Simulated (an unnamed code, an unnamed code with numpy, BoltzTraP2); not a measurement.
# Band extrema and thermoelectric coefficients of CdF2, part 3 of 3

Wanted: the gap, valleys, effective masses and constant-relaxation-time transport of CdF2.

unnamed code; DFT LDA, scalar-relativistic, plane waves, PAW.

So far, gap on the ground-state mesh (eV): step 2 (a first look on a coarse mesh) 2.83; step 3 (relaxation) 2.99; step 5 (bands over the whole zone) 2.99; step 8 (effective masses) 2.99.

## Step 9: Boltzmann transport at constant relaxation time

Boltzmann transport with one relaxation time: doping only moves the chemical potential, and τ drops out of the Seebeck and Hall coefficients.

This step: DFT LDA, scalar-relativistic, plane waves, PAW (unnamed code with numpy post-processing).

This step gave:

- hole density-of-states mass at 300 K: 11.1 m_e, all valleys
- electron density-of-states mass at 300 K: 0.372 m_e, all valleys; rough where light
- gap used: 2.992 eV

Rigid bands, constant relaxation time; rows that the mesh does not resolve are left out; x, y and z agree. Transport, by row, the first 40 of 47 rows:

| T (K) | doping (cm^-3, + holes) | mu - E_VBM (eV) | S x (uV/K) | sigma/tau x (1/(Ω m s)) | kappa_e/tau x (W/(m K s)) | S² sigma/tau x (W/(m K² s)) | R_H, B along z (cm³/C) | Lorenz number (1e-8 V²/K²) | conductivity mass (m_e) | minority/majority carriers | mean S with tau ~ 1/DOS (uV/K) |
| --- | --- | --- | --- | --- | --- | --- | --- | --- | --- | --- | --- |
| 300 | -1.00e21 | 3.836 | -12.9 | 5.68e19 | 4.16e14 | 9.48e9 | -0.00623 | 2.44 | 0.496 | 3.40e-65 | -4.7 |
| 300 | -3.00e20 | 3.4 | -26.4 | 1.97e19 | 1.42e14 | 1.37e10 | -0.0208 | 2.4 | 0.43 | 2.40e-57 | -12.9 |
| 300 | -1.00e20 | 3.194 | -52.4 | 7.04e18 | 4.89e13 | 1.93e10 | -0.0623 | 2.31 | 0.4 | 2.10e-53 | -29 |
| 300 | -3.00e19 | 3.079 | -106.8 | 2.18e18 | 1.40e13 | 2.49e10 | -0.208 | 2.13 | 0.387 | 5.90e-51 | -71.6 |
| 300 | -1.00e19 | 3.022 | -179.7 | 7.39e17 | 4.38e12 | 2.39e10 | -0.624 | 1.98 | 0.381 | 1.60e-49 | -139.3 |
| 300 | -3.00e18 | 2.981 | -274.5 | 2.24e17 | 1.26e12 | 1.68e10 | -2.07 | 1.89 | 0.378 | 2.60e-48 | -229.1 |
| 300 | -1.00e18 | 2.949 | -366.5 | 7.47e16 | 4.16e11 | 1.00e10 | -6.21 | 1.85 | 0.377 | 2.70e-47 | -318.9 |
| 300 | -1.00e17 | 2.888 | -563.8 | 7.48e15 | 4.13e10 | 2.38e9 | -62.1 | 1.84 | 0.377 | 2.80e-45 | -515 |
| 300 | 1.00e17 | 0.2363 | 999.5 | 9.15e14 | 4.59e9 | 9.14e8 | 53.9 | 1.67 | 3.08 | 2.80e-45 | 944.4 |
| 300 | 1.00e18 | 0.1768 | 801.1 | 9.15e15 | 4.59e10 | 5.87e9 | 5.39 | 1.67 | 3.08 | 2.80e-47 | 746 |
| 300 | 3.00e18 | 0.1484 | 706.5 | 2.74e16 | 1.38e11 | 1.37e10 | 1.8 | 1.67 | 3.08 | 3.20e-48 | 651.3 |
| 300 | 1.00e19 | 0.1172 | 602.8 | 9.15e16 | 4.59e11 | 3.32e10 | 0.539 | 1.67 | 3.08 | 2.80e-49 | 547.7 |
| 300 | 3.00e19 | 0.0886 | 508.3 | 2.74e17 | 1.38e12 | 7.09e10 | 0.179 | 1.67 | 3.08 | 3.10e-50 | 453.3 |
| 300 | 1.00e20 | 0.0568 | 405.2 | 9.12e17 | 4.59e12 | 1.50e11 | 0.0538 | 1.68 | 3.09 | 2.80e-51 | 350.5 |
| 300 | 3.00e20 | 0.0266 | 312.2 | 2.72e18 | 1.38e13 | 2.65e11 | 0.0179 | 1.68 | 3.1 | 2.90e-52 | 258.5 |
| 300 | 1.00e21 | -0.0106 | 214.1 | 8.91e18 | 4.57e13 | 4.08e11 | 0.00535 | 1.71 | 3.16 | 2.00e-53 | 163.3 |
| 600 | -1.00e21 | 3.832 | -25.3 | 5.67e19 | 8.20e14 | 3.63e10 | -0.00623 | 2.41 | 0.497 | 1.90e-32 | -10.2 |
| 600 | -3.00e20 | 3.394 | -52.1 | 1.95e19 | 2.72e14 | 5.31e10 | -0.0208 | 2.32 | 0.433 | 3.00e-28 | -29 |
| 600 | -1.00e20 | 3.183 | -99 | 6.94e18 | 8.93e13 | 6.80e10 | -0.0624 | 2.14 | 0.406 | 5.40e-26 | -63.1 |
| 600 | -3.00e19 | 3.055 | -177.1 | 2.15e18 | 2.53e13 | 6.73e10 | -0.208 | 1.97 | 0.394 | 2.10e-24 | -131.4 |
| 600 | -1.00e19 | 2.977 | -262.7 | 7.22e17 | 8.19e12 | 4.99e10 | -0.624 | 1.89 | 0.39 | 2.90e-23 | -213.7 |
| 600 | -3.00e18 | 2.908 | -363.1 | 2.18e17 | 2.43e12 | 2.87e10 | -2.08 | 1.86 | 0.388 | 3.70e-22 | -312.5 |
| 600 | -1.00e18 | 2.849 | -456.8 | 7.26e16 | 8.05e11 | 1.52e10 | -6.24 | 1.85 | 0.388 | 3.50e-21 | -405.7 |
| 600 | -1.00e17 | 2.728 | -654.7 | 7.27e15 | 8.03e10 | 3.12e9 | -62.4 | 1.84 | 0.388 | 3.50e-19 | -603.4 |
| 600 | 1.00e17 | 0.5317 | 1076 | 7.42e14 | 5.72e9 | 8.59e8 | 60.9 | 1.28 | 3.8 | 3.50e-19 | 1031 |
| 600 | 1.00e18 | 0.4127 | 877.7 | 7.42e15 | 5.72e10 | 5.72e9 | 6.09 | 1.28 | 3.8 | 3.50e-21 | 832.3 |
| 600 | 3.00e18 | 0.3559 | 783 | 2.23e16 | 1.72e11 | 1.36e10 | 2.03 | 1.28 | 3.8 | 3.90e-22 | 737.6 |
| 600 | 1.00e19 | 0.2936 | 679.3 | 7.42e16 | 5.72e11 | 3.42e10 | 0.609 | 1.28 | 3.8 | 3.50e-23 | 633.9 |
| 600 | 3.00e19 | 0.2367 | 584.7 | 2.22e17 | 1.71e12 | 7.60e10 | 0.203 | 1.29 | 3.8 | 3.90e-24 | 539.3 |
| 600 | 1.00e20 | 0.174 | 481.1 | 7.40e17 | 5.71e12 | 1.71e11 | 0.061 | 1.29 | 3.81 | 3.50e-25 | 435.8 |
| 600 | 3.00e20 | 0.1161 | 386.8 | 2.21e18 | 1.71e13 | 3.30e11 | 0.0204 | 1.29 | 3.83 | 3.80e-26 | 342 |
| 600 | 1.00e21 | 0.05 | 284.3 | 7.23e18 | 5.67e13 | 5.84e11 | 0.00618 | 1.31 | 3.9 | 3.20e-27 | 240.9 |
| 900 | -3.00e20 | 3.384 | -76.6 | 1.93e19 | 3.87e14 | 1.13e11 | -0.0208 | 2.22 | 0.437 | 2.10e-18 | -45.1 |
| 900 | -1.00e20 | 3.164 | -137 | 6.83e18 | 1.25e14 | 1.28e11 | -0.0625 | 2.04 | 0.413 | 1.10e-16 | -94.3 |
| 900 | -3.00e19 | 3.015 | -224.8 | 2.10e18 | 3.61e13 | 1.06e11 | -0.208 | 1.91 | 0.402 | 2.50e-15 | -174.9 |
| 900 | -1.00e19 | 2.913 | -314.3 | 7.06e17 | 1.18e13 | 6.97e10 | -0.625 | 1.86 | 0.399 | 2.80e-14 | -262.1 |
| 900 | -3.00e18 | 2.814 | -416.2 | 2.12e17 | 3.53e12 | 3.68e10 | -2.08 | 1.84 | 0.398 | 3.30e-13 | -363.1 |
| 900 | -1.00e18 | 2.727 | -510.3 | 7.09e16 | 1.17e12 | 1.85e10 | -6.25 | 1.84 | 0.398 | 3.10e-12 | -457 |
| 900 | -1.00e17 | 2.548 | -708.5 | 7.09e15 | 1.17e11 | 3.56e9 | -62.5 | 1.84 | 0.398 | 3.10e-10 | -655 |
| 900 | 1.00e17 | 0.8494 | 1118 | 5.96e14 | 6.40e9 | 7.45e8 | 72.8 | 1.19 | 4.73 | 3.10e-10 | - |

Mean of the diagonal. Seebeck coefficient against p-type doping:

```csv
p-type doping (cm^-3),300 K (μV/K),600 K (μV/K),900 K (μV/K)
1.0e17,1000,1076,1118
1.0e18,801,878,919
3.0e18,706,783,825
1.0e19,603,679,721
3.0e19,508,585,626
1.0e20,405,481,522
3.0e20,312,387,428
1.0e21,214,284,325
```

The density of states has structure finer than the step of the table below, so its rows give means over 0.2 eV, whole bins alone (the curve runs from -1.5 to 4.48 eV). Peaks (eV: height): -0.44: 15.2.

Density of states against energy, zero at the valence-band maximum; means over each step:

```
energy (eV)  density of states (states/eV/cell)
       -1.4                                2.21
       -1.2                                1.63
       -1.0                                1.23
       -0.8                                1.54
       -0.6                                4.52
       -0.4                                10.8
       -0.2                                5.27
        0.0                                1.09
        0.2                                   0
        0.4                                   0
        0.6                                   0
        0.8                                   0
        1.0                                   0
        1.2                                   0
        1.4                                   0
        1.6                                   0
        1.8                                   0
        2.0                                   0
        2.2                                   0
        2.4                                   0
        2.6                                   0
        2.8                                   0
        3.0                             0.00675
        3.2                              0.0287
        3.4                              0.0430
        3.6                              0.0587
        3.8                              0.0738
        4.0                              0.0878
        4.2                               0.104
```

Settings: bands on 18×18×18 points, 1247 star functions (5 a point), sums on 108×108×108; no shift of the gap.

The thermal density-of-states mass of electrons, 0.37 mₑ, agrees with 0.37 mₑ from the curvature and the valley count.

## Step 10: BoltzTraP2

A public code on the same bands checks the own sums.

This step: DFT LDA, scalar-relativistic, plane waves, PAW; rigid bands, constant relaxation time (BoltzTraP2 26.3.1).

Run with:

```
btp2 -vv -n 2 interpolate -m 5 -e -0.2 -E 0.2 boltztrap.boltztrap
btp2 -vv -n 2 integrate interpolation.bt2 200:900:200
```

Numbers of over 12 decimals in the logs are rounded to 6 here.

Log:

```text
[... loader messages cut ...]
INFO    │ successfully loaded a VASP calculation
INFO    │ Fermi energy: 0.305237
INFO    │ Number of independent second-order linear response tensors: 1
INFO    │ Nvalence (before BANDANA) = 34.0
INFO    │ BANDANA output
INFO    │ 10 0.087208 0.105274 True
INFO    │ 11 0.114793 0.207802 True
INFO    │ 12 0.127765 0.207802 True
INFO    │ 13 0.134192 0.207802 True
INFO    │ 14 0.172776 0.235335 True
INFO    │ 15 0.222958 0.246662 True
INFO    │ 16 0.234744 0.250159 True
INFO    │ 17 0.360222 0.552868 True
INFO    │ Nvalence (after BANDANA chops off low and high lying bands) = 14.0
INFO    │ there are 195 irreducible k points in the input
INFO    │ 975 irreducible k points have been requested
INFO    │ 48 unique rotations
INFO    │ 46800 total k points in the sphere
INFO    │ 1174 irreducible k points have been generated
INFO    │ the interpolation took 0.296 s
INFO    │ about to save the results to <dir>
INFO    │ saving the results took 0.0689 s
INFO    │ successfully loaded a BT2 calculation
INFO    │ Fermi energy: 0.305237
INFO    │ sucessfully loaded interpolation.bt2
INFO    │ rebuilding the bands took 0.529 s
INFO    │ computing the DOS took 0.424 s
INFO    │ smoothing the DOS took 0.000865 s
INFO    │ Temperatures: [200. 400. 600. 800.]
INFO    │ Fermi level from DFT: 0.305237
INFO    │ Refined Fermi level: 0.305289
INFO    │ Intrinsic chemical potential for each T: [0.30528927 0.30528927 0.30528927 0.30528927]
INFO    │ Chemical potentials: [0.10979791 0.1101145  0.11043108 ... 0.5289567  0.52927329 0.52958987]
INFO    │ computing the FD moments took 0.639 s
INFO    │ trace output file: interpolation.trace
INFO    │ conductivity/seebeck output file: interpolation.condtens
INFO    │ Hall coefficient output file: interpolation.halltens
INFO    │ JSON output file: interpolation.btj
```

Wall time 5.8 s (2 threads of Arm Neoverse V2, shared host); peak memory 0.53 GiB; 6.5 s of CPU time.

Resolved: 1.6 or more steps of the interpolation mesh to the thermal or Fermi wavevector, and some 400 points in the thermal shell; interpolated between the rows of .condtens and .halltens to the stated doping; x, y and z agree. Transport, by row, the first 40 of 48 rows:

| T (K) | doping (cm^-3, + holes) | mu - E_VBM (eV) | S x (uV/K) | sigma/tau x (1/(Ω m s)) | kappa_e/tau x (W/(m K s)) | R_H xyz, B along z (cm³/C) | resolved by the mesh |
| --- | --- | --- | --- | --- | --- | --- | --- |
| 200 | -1.00e21 | 3.839 | -24.3 | 5.61e19 | 2.87e14 | -0.0063 | no |
| 200 | -3.00e20 | 3.403 | -25.4 | 2.05e19 | 9.22e13 | -0.0199 | no |
| 200 | -1.00e20 | 3.196 | -40.3 | 7.75e18 | 2.80e13 | -0.0566 | no |
| 200 | -3.00e19 | 3.084 | -85.9 | 2.24e18 | 9.91e12 | -0.203 | no |
| 200 | -1.00e19 | 3.033 | -144 | 7.63e17 | 2.94e12 | -0.608 | no |
| 200 | -1.00e18 | 2.975 | -314.6 | 7.22e16 | 3.03e11 | -6.49 | no |
| 200 | 1.00e18 | 0.1068 | 747.2 | 9.61e15 | 3.55e10 | 5.44 | yes |
| 200 | 1.00e19 | 0.067 | 549 | 9.61e16 | 3.57e11 | 0.544 | yes |
| 200 | 3.00e19 | 0.0478 | 454.8 | 2.88e17 | 1.07e12 | 0.181 | yes |
| 200 | 1.00e20 | 0.0261 | 352.5 | 9.59e17 | 3.58e12 | 0.0543 | yes |
| 200 | 3.00e20 | 0.0048 | 261.6 | 2.86e18 | 1.08e13 | 0.018 | yes |
| 200 | 1.00e21 | -0.0239 | 169.5 | 9.36e18 | 3.65e13 | 0.00533 | yes |
| 400 | -1.00e21 | 3.835 | -22 | 5.69e19 | 5.48e14 | -0.00621 | yes |
| 400 | -3.00e20 | 3.399 | -37.7 | 1.97e19 | 1.85e14 | -0.0207 | no |
| 400 | -1.00e20 | 3.191 | -69.5 | 7.00e18 | 6.24e13 | -0.0624 | no |
| 400 | -3.00e19 | 3.073 | -132.8 | 2.21e18 | 1.76e13 | -0.204 | no |
| 400 | -1.00e19 | 3.011 | -215.1 | 7.44e17 | 5.56e12 | -0.615 | no |
| 400 | -1.00e18 | 2.919 | -406.7 | 7.39e16 | 5.42e11 | -6.23 | no |
| 400 | 1.00e18 | 0.2521 | 834.6 | 8.56e15 | 5.13e10 | 5.53 | yes |
| 400 | 1.00e19 | 0.1727 | 636.4 | 8.56e16 | 5.16e11 | 0.553 | yes |
| 400 | 3.00e19 | 0.1346 | 541.8 | 2.57e17 | 1.55e12 | 0.184 | yes |
| 400 | 1.00e20 | 0.0926 | 438.5 | 8.54e17 | 5.17e12 | 0.0553 | yes |
| 400 | 3.00e20 | 0.0533 | 344.8 | 2.55e18 | 1.55e13 | 0.0184 | yes |
| 400 | 1.00e21 | 0.0067 | 244.3 | 8.33e18 | 5.10e13 | 0.00554 | yes |
| 600 | -1.00e21 | 3.832 | -26.5 | 5.67e19 | 8.18e14 | -0.00623 | yes |
| 600 | -3.00e20 | 3.395 | -52.9 | 1.95e19 | 2.72e14 | -0.0208 | yes |
| 600 | -1.00e20 | 3.183 | -99.1 | 6.92e18 | 8.94e13 | -0.0626 | no |
| 600 | -3.00e19 | 3.055 | -176.2 | 2.16e18 | 2.53e13 | -0.207 | no |
| 600 | -1.00e19 | 2.978 | -262.9 | 7.28e17 | 8.11e12 | -0.619 | yes |
| 600 | -1.00e18 | 2.849 | -457.6 | 7.30e16 | 7.94e11 | -6.2 | yes |
| 600 | 1.00e18 | 0.4127 | 877.5 | 7.41e15 | 5.65e10 | 6.11 | yes |
| 600 | 1.00e19 | 0.2936 | 679.3 | 7.41e16 | 5.71e11 | 0.61 | yes |
| 600 | 3.00e19 | 0.2367 | 584.7 | 2.22e17 | 1.72e12 | 0.203 | yes |
| 600 | 1.00e20 | 0.174 | 481.1 | 7.39e17 | 5.72e12 | 0.0611 | yes |
| 600 | 3.00e20 | 0.1161 | 386.8 | 2.21e18 | 1.71e13 | 0.0204 | yes |
| 600 | 1.00e21 | 0.0499 | 284.3 | 7.23e18 | 5.67e13 | 0.00619 | yes |
| 800 | -1.00e21 | 3.829 | -34 | 5.65e19 | 1.08e15 | -0.00624 | yes |
| 800 | -3.00e20 | 3.388 | -69.1 | 1.94e19 | 3.50e14 | -0.0208 | yes |
| 800 | -1.00e20 | 3.171 | -125.2 | 6.86e18 | 1.14e14 | -0.0626 | yes |
| 800 | -3.00e19 | 3.03 | -210 | 2.12e18 | 3.26e13 | -0.208 | yes |

Where its mesh resolves the carriers it lies within 2 µV/K of the own sums, in the mean over directions.

## Step 11: Transport again, with the gap or the interpolation changed

Another number of star functions tests whether the interpolation has settled.

This step: DFT LDA, scalar-relativistic, plane waves, PAW (unnamed code with numpy post-processing).

Mean of the diagonal. Seebeck coefficient against n-type doping:

| n-type doping (cm^-3) | 300 K (μV/K) | 600 K (μV/K) | 900 K (μV/K) |
| --- | --- | --- | --- |
| 1.0e17 | -565 | -655 | -708 |
| 1.0e18 | -368 | -457 | -510 |
| 3.0e18 | -275 | -363 | -416 |
| 1.0e19 | - | -263 | -314 |
| 3.0e19 | -106 | -177 | -225 |
| 1.0e20 | -52.3 | -99 | -137 |
| 3.0e20 | -27.2 | -52.2 | -76.6 |
| 1.0e21 | -14.4 | -25.3 | - |

Mean of the diagonal. The Seebeck coefficient by p-type doping:

```csv
p-type doping (cm^-3),300 K (μV/K),600 K (μV/K),900 K (μV/K)
1.0e17,1000,1076,1118
1.0e18,801,878,919
3.0e18,706,783,825
1.0e19,603,679,721
3.0e19,508,585,626
1.0e20,405,481,523
3.0e20,312,387,428
1.0e21,214,284,325
```

Settings: bands on 18×18×18 points, 529 star functions (2 a point), sums on 81×81×81; no shift of the gap.

For p-type 1e18 cm⁻³ at 900 K the Seebeck coefficient goes from 919 to 919 µV/K.

## Step 12: Outcome

```
gap                                                      : 2.992 eV, indirect
valence-band maximum                                     : W
conduction-band minimum                                  : Γ
electron masses (mₑ)                                     : 0.369, 0.369, 0.369
hole masses (mₑ)                                         : 2.17, 2.17, 6.47
hole valleys                                             : 6
Seebeck coefficient at 300 K, n-type 1e19 cm⁻³ (x, y, z) : -180, -180, -180 µV/K
Seebeck coefficient at 300 K, p-type 1e19 cm⁻³ (x, y, z) : 603, 603, 603 µV/K
```

In words: CdF2 has an indirect gap of 2.99 eV at this level, from W to Γ, with conductivity masses of 0.37 mₑ (from the curvature) for electrons and 2.8 mₑ for holes. The conduction valley is nearly isotropic. At 1e20 cm⁻³ and 300 K the power factor over τ is larger for holes, by a factor of 7.8; equal relaxation times are assumed, which favours heavy bands. BoltzTraP2 and the finer own interpolation differ by 0 µV/K in the median over 10 shared points, 1 at most. Between 1e17 and 1e18 cm⁻³ the Seebeck coefficient of holes falls by 198 µV/K, the (k/e) ln 10 = 198 µV/K a decade of a non-degenerate gas. Semilocal functionals usually give gaps that are too small, and light masses that are too light along with them. Spin–orbit coupling is left out, which can shift and split bands of the heavier elements. Heavy hole masses rest on level differences of a few meV, which the changing plane-wave count disturbs at this cutoff; they can be off by a quarter.

[Launcher and loader lines and one remark on files are left out of these logs.]

[Logs are printed without paths, hosts, clocks, repeated set-up lines and the standing remarks that a program may print on its own settings, such as how far it seeks lower states.]

[Hosts, paths, dates, database ids (printed as entryN), source tags and the programs' standing remarks are cut or masked in the printed files.]
